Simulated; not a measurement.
## What other settings do to the phonons of Hf (Im-3m, 1 atom in the cell)

Wanted: the effect of changed and faulty phonon settings on Hf (Im-3m, 1 atom in the cell).

Method: DFT LDA, scalar-relativistic, plane waves, norm-conserving pseudopotentials.

This is a report of a sequence of runs, with most program output left out.

This is not the structure that Hf takes at ambient pressure and room temperature (hexagonal, No. 194); it is a model or a phase of other conditions.

## (1) The starting structure

The structure is cubic, space group Im-3m (No. 229). The conventional cell has a = 3.429 Å, b = 3.429 Å, c = 3.429 Å, α = 90.00°, β = 90.00°, γ = 90.00°. Hf has 8 Hf at 2.97 Å nearest.

## (2) Phonons on a q mesh

The cell comes from relaxations at this level that are not shown. Stability and thermal properties need the whole zone. Linear response on a 4×4×4 q mesh gives force constants as far as a supercell of that size would.

The input, input.yaml:

```yaml
crystal:
  lattice:
    - [-1.7144954714, 1.7144954714, 1.7144954714]
    - [1.7144954714, -1.7144954714, 1.7144954714]
    - [1.7144954714, 1.7144954714, -1.7144954714]
  atoms:
    - { symbol: Hf, position: [0.0, 0.0, 0.0] }
kpoints:
  mp_grid: { grid: [16, 16, 16] }
hamiltonian:
  xc: lda
  pseudopotentials: { kind: nc }
scf:
  occupations: { method: methfessel_paxton, width: 0.15 }
output:
  eigenvalues: true
phonons:
  method: dfpt
  qmesh: [4, 4, 4]
  temperatures: { t_max: 1000, t_step: 50 }
  qpath:
    path:
      - [[0.0, 0.0, 0.0], [0.5, -0.5, 0.5], [0.0, 0.0, 0.5], [0.0, 0.0, 0.0], [0.25, 0.25, 0.25], [0.5, -0.5, 0.5]]
      - [[0.25, 0.25, 0.25], [0.0, 0.0, 0.5]]
    npoints: 10
```

Started as:

```sh
> dft run input.yaml --threads 4 --pin off --max-ram 7168MiB --backend cpu --events-out ev --progress --plain --runs-dir out
```

Wall time 4.6 min (4 threads of Arm Neoverse N1, shared host); peak memory 4 GiB; 12 min of CPU time.

This step gave:

```
volume per atom                                         : 20.16 Å³
gap on the k-mesh                                       : 0 eV
sum-rule residual before enforcement                    : 7.40e-5 eV/Å²
lowest frequency on the path                            : -85.27 cm⁻¹
highest frequency on the path or at a solved wavevector : 140.8 cm⁻¹
lowest mode on the q mesh (acoustic modes at Γ apart)   : -85.24 cm⁻¹
```

Frequencies (cm⁻¹) solved at each irreducible wavevector; negative means imaginary. Frequencies by wavevector, by row:

```csv
q in reciprocal lattice units,star,mode 1,mode 2,mode 3
0 0 0,1,0,0,0
0 0 0.25,12,-41.7,54.2,94.2
0 0 -0.5,6,-85.2,82,85.5
0 0.25 0.25,24,-53.6,58.1,110.4
0.25 0.25 0.25,2,-28,-28,-28
0.25 0.25 -0.25,6,71.5,87.3,87.3
0.25 -0.5 -0.5,12,97.3,116.3,118.2
-0.5 -0.5 -0.5,1,140.8,140.8,140.8
```

Symmetry leaves 8 wavevectors to solve. The lowest mode among them, the acoustic zeros apart, lies at q = (0, 0, -0.5) and is imaginary, 85.2i cm⁻¹, so the energy falls along it.

## (3) Test: a typed displacement of 0.0005 Å

The change under test: a typed displacement of 0.0005 Å. A short step drowns in force noise and a long one picks up anharmonic terms. Against the base run the input also has finite displacements, to which this key belongs, in place of linear response, in a 2×2×2 supercell.

input.yaml, as its differences from that of step 2:

```diff
@@ -17,4 +17,4 @@
 phonons:
-  method: dfpt
-  qmesh: [4, 4, 4]
+  method: fd
+  supercell: [2, 2, 2]
   temperatures: { t_max: 1000, t_step: 50 }
@@ -25 +25,2 @@
     npoints: 10
+  amplitude: 0.0005
```

Elapsed: 72 s, on 4 threads; peak memory 1.5 GiB.

This step gave:

```yaml
atoms_in_the_supercell: 8
sum_rule_residual_before_enforcement: 5.30e-5 eV/Å²
lowest_frequency_on_the_path: -85.24 cm⁻¹
```

With no gap, or one that is small against the smearing, the frequencies hang on the k mesh and the smearing, most of all near Kohn anomalies.

## (4) Test: a typed displacement of 0.08 Å

The change under test: a typed displacement of 0.08 Å. A short step drowns in force noise and a long one picks up anharmonic terms. Against the base run the input also has finite displacements, to which this key belongs, in place of linear response, in a 2×2×2 supercell.

input.yaml, as its differences from that of step 3:

```diff
@@ -25,2 +25,2 @@
     npoints: 10
-  amplitude: 0.0005
+  amplitude: 0.08
```

The job ended after 5.5 min (4 threads; peak memory 1.5 GiB).

Numbers from this step:

| Item | Value |
| --- | --- |
| sum-rule residual before enforcement | 3.10e-5 eV/Å² |
| lowest frequency on the path | -85.22 cm⁻¹ |

With no gap, or one that is small against the smearing, the frequencies hang on the k mesh and the smearing, most of all near Kohn anomalies.

## (5) Results

```json
{
  "highest frequency, base (4×4×4)": "141 cm⁻¹",
  "highest frequency, a typed displacement of 0.0005 Å (2×2×2)": "141 cm⁻¹",
  "highest frequency, a typed displacement of 0.08 Å (2×2×2)": "141 cm⁻¹"
}
```

What this shows: The base run itself has imaginary modes: it ran to its end, but the structure is not a minimum. With no gap, or one that is small against the smearing, the frequencies hang on the k mesh and the smearing, most of all near Kohn anomalies. Spin-orbit coupling is left out, which can matter for the heavy elements here. A phonon run warned that its eigensolver left some bands unconverged in a pass. These are harmonic frequencies at zero temperature: anharmonic shifts, linewidths and thermal expansion are left out.

[Logs are printed without paths, hosts, clocks, repeated set-up lines and the standing remarks that a program may print on its own settings, such as how far it seeks lower states.]

[Hosts, paths, dates, database ids (printed as entryN), source tags and the programs' standing remarks are cut or masked in the printed files.]
